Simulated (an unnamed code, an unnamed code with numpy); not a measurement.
# C (Diamond): band edges against volume, part 3 of 3

How do the gap and the masses of C (Diamond) follow its volume? The cell was relaxed beforehand at this level; its volume lies 0.5 % under that of the starting entry.

unnamed code; DFT r2SCAN, scalar-relativistic, plane waves, PAW; PAW set soft_1.

So far, gap (eV): step 4 (band edges, V/V0 = 1) 4.36; step 12 (cell volume +4.0 %) 4.27; step 14 (cell volume -6.0 %) 4.51; step 16 (cell volume +6.0 %) 4.22; step 18 (cell volume -9.0 %) 4.59.

## 19. Cell, V/V0 = 0.88

The cell differs from the one that the last finished run ended in (a 2.440 → 2.412 Å, b 2.440 → 2.412 Å, c 2.440 → 2.412 Å).

Input file input.yaml:

```yaml
crystal:
  lattice:
    - [0.0, 1.7058839242, 1.7058839242]
    - [1.7058839242, 0.0, 1.7058839242]
    - [1.7058839242, 1.7058839242, 0.0]
  atoms:
    - { symbol: C, position: [0.5, 0.5, 0.5] }
    - { symbol: C, position: [0.75, 0.75, 0.75] }
kpoints:
  mp_grid: { grid: [8, 8, 8] }
hamiltonian:
  xc: r2scan
  pseudopotentials: { kind: paw, paw: { folder: soft_1 } }
scf:
  occupations: { method: gaussian, width: 0.02 }
output:
  forces: true
  stress: true
  eigenvalues: true
```

On the command line:

```console
> dft run input.yaml --threads 4 --pin off --max-ram 9216MiB --backend cpu --events-out ev --progress --plain --runs-dir out
```

Numbers of over 12 decimals in the logs are rounded to 6 here.

Output:

```text
[...]
Crystal: 2 atoms, lattice volume = 9.928 Å³
Basis set: ecut = 500 eV, 259 PW (Γ), exchange–correlation on 72×72×72 points (64 copies of the dense FFT grid, shifted against one another)
Bands: 8, of which v1, the nominal top of the filled ones, is band 4 counted from 1 (3 counted from 0)
Symmetry: 48 space group operations
[...]
k-points: 29 of 512
[...]
Free energy (F): -502.828447 eV
[...]
Internal energy: -502.828447 eV  (E = F + TS)
E sigma→0 (E₀):  -502.828447 eV
Fermi energy:    18.202896 eV
[...]
--- Stress (GPa, compression-positive) ---
       72.513894      -0.000000      -0.000000
        0.000000      72.513894       0.000000
        0.000000       0.000000      72.513894
  P = ⅓ Tr σ = 72.5139 GPa (725.139 kbar)
--- Band table (eV; the first three rows and the last of 29) ---
[...]
[key lines of the parts left out:]
SCF converged after 6 iterations
```

Elapsed: 0.32 s, on 4 threads of Arm Neoverse V2, shared host; peak memory 0.26 GiB.

The pressure is 72.51 GPa.

The run ends at a pressure of 72.51 GPa.

## 20. Band edges, V/V0 = 0.88

input.yaml, the sections that differ from step 19:

```yaml
scf:
  occupations: { method: gaussian, width: 0.01 }
  n_extra_bands: 8
output:
  eigenvalues: true
  eigenstates:
    kpoints:
      - [0.0, 0.366620242, 0.366620242]
      - [0.0, 0.36879224, 0.36879224]
      - [0.002171999, 0.366620242, 0.36879224]
      - [0.002171999, 0.36879224, 0.366620242]
      - [0.001535835, 0.368156077, 0.369691912]
      - [-0.001535835, 0.368156077, 0.366620242]
      - [0.001535835, 0.369691912, 0.368156077]
      - [-0.001535835, 0.366620242, 0.368156077]
      [... 98 more points cut here ...]
checkpoint:
  read: start.run
  write: ck
  compress: false
  write_wavefunctions: false
  write_every: 100000
# crystal, kpoints, hamiltonian: as in step 19
```

Output:

```text
[...]
Crystal: 2 atoms, lattice volume = 9.928 Å³
Basis set: ecut = 500 eV, 259 PW (Γ), exchange–correlation on 72×72×72 points (64 copies of the dense FFT grid, shifted against one another)
Bands: 12, of which v1, the nominal top of the filled ones, is band 4 counted from 1 (3 counted from 0)
Symmetry: 48 space group operations
[...]
k-points: 29 of 512
[...]
Fermi energy:    18.202914 eV
[...]
--- Band table (eV; the first three rows and the last of 29) ---
  k-point 0: bands = [-8.7412, 15.8668, 15.8668, 15.8668, 22.1246, 22.1246, 22.1246, 32.8955, ... 4 higher]
  k-point 1: bands = [-8.2481, 13.0165, 15.0694, 15.0694, 23.1718, 23.1718, 23.8227, 33.0953, ... 4 higher]
  k-point 2: bands = [-6.7810, 8.1827, 13.7609, 13.7609, 24.7382, 24.7382, 25.6738, 33.5424, ... 4 higher]
  k-point 28: bands = [2.2758, 2.2758, 5.9157, 5.9157, 27.7731, 27.7731, 30.6121, 30.6121, ... 4 higher]
[key lines of the parts left out:]
SCF converged after 2 iterations
Free energy (F): -502.828447 eV
```

It took 0.46 s on 4 threads; peak memory 0.24 GiB.

Principal masses from central differences at 0.008 and 0.03 1/Å; none where several bands meet, where no mass tensor could be fitted or where the gap at the point is too small for a parabola. Band extrema:

```tsv
band	point	k1	k2	k3	valleys in the zone	degeneracy	E - E_VBM (eV)	direct gap there (eV)	m1 (m_e)	m2 (m_e)	m3 (m_e)	DOS mass of one valley (m_e)	conductivity mass (m_e)	non-parabolicity (1/eV)
conduction	Γ-X 0.73	0	0.3666	0.3666	6	1	4.67	11.46	0.274	0.274	1.66	0.5	0.38	-
valence	Γ	0	0	0	1	3	0	6.258	-	-	-	-	-	-
```

The gap is 4.670 eV, +310 meV against the first member of the series.

## 21. The series

This step: DFT r2SCAN, scalar-relativistic, plane waves, PAW; PAW set soft_1 (unnamed code with numpy post-processing).

Volume imposed; symmetry fixes shape and sites; hole masses are thermal values and scatter by a few per cent. Series, by row:

```tsv
V/V0	strain of the first free axis	strain of the second free axis	pressure (GPa)	volume (Å³/atom)	gap (eV)	VBM	CBM	electron conductivity mass (m_e)	hole conductivity mass (m_e)
0.88	-	-	72.51	4.964	4.67	Γ	Γ-X 0.73	0.38	0.422
0.91	-	-	50.37	5.133	4.587	Γ	Γ-X 0.73	0.38	0.421
0.94	-	-	31.16	5.303	4.508	Γ	Γ-X 0.73	0.379	0.426
0.96	-	-	19.79	5.415	4.457	Γ	Γ-X 0.73	0.379	0.426
0.98	-	-	9.43	5.528	4.408	Γ	Γ-X 0.72	0.379	0.431
1	-	-	0	5.641	4.36	Γ	Γ-X 0.72	0.379	0.433
1.02	-	-	-8.59	5.754	4.314	Γ	Γ-X 0.72	0.38	0.434
1.04	-	-	-16.41	5.867	4.268	Γ	Γ-X 0.72	0.38	0.434
1.06	-	-	-23.54	5.98	4.224	Γ	Γ-X 0.72	0.38	0.434
```

## 22. Summary of results

```yaml
v_v0_0p88: gap 4.670 eV, electron conductivity mass 0.38 mₑ, pressure 72.5 GPa
v_v0_0p91: gap 4.587 eV, electron conductivity mass 0.38 mₑ, pressure 50.4 GPa
v_v0_0p94: gap 4.508 eV, electron conductivity mass 0.379 mₑ, pressure 31.2 GPa
v_v0_0p96: gap 4.457 eV, electron conductivity mass 0.379 mₑ, pressure 19.8 GPa
v_v0_0p98: gap 4.408 eV, electron conductivity mass 0.379 mₑ, pressure 9.4 GPa
v_v0_1: gap 4.360 eV, electron conductivity mass 0.379 mₑ, pressure 0.0 GPa
v_v0_1p02: gap 4.314 eV, electron conductivity mass 0.38 mₑ, pressure -8.6 GPa
v_v0_1p04: gap 4.268 eV, electron conductivity mass 0.38 mₑ, pressure -16.4 GPa
v_v0_1p06: gap 4.224 eV, electron conductivity mass 0.38 mₑ, pressure -23.5 GPa
```

**Reading.** A parabola through the 5 volumes nearest rest with the conduction minimum at Γ–X gives dE_g/dlnV = -2.36 eV at V/V0 = 1, and the pressures give a bulk modulus of 451 GPa there, so the gap moves by 5 meV/GPa. The structure type is kept, and no dislocations or phase changes relieve the strain. Masses in the series are curvatures where the edge is a single band and thermal averages where it is degenerate or crowded, so they are not all alike in kind. Semilocal functionals usually give gaps that are too small, and light masses that are too light along with them. Without spin–orbit coupling the valence top is threefold; the coupling would split off one band and change the heavy-hole masses. The PAW files were made for PBE, whichever functional acts on the valence electrons.

[Launcher and loader lines and one remark on files are left out of these logs.]

[Logs are printed without paths, hosts, clocks, repeated set-up lines and the standing remarks that a program may print on its own settings, such as how far it seeks lower states.]

[Hosts, paths, dates, database ids (printed as entryN), source tags and the programs' standing remarks are cut or masked in the printed files.]
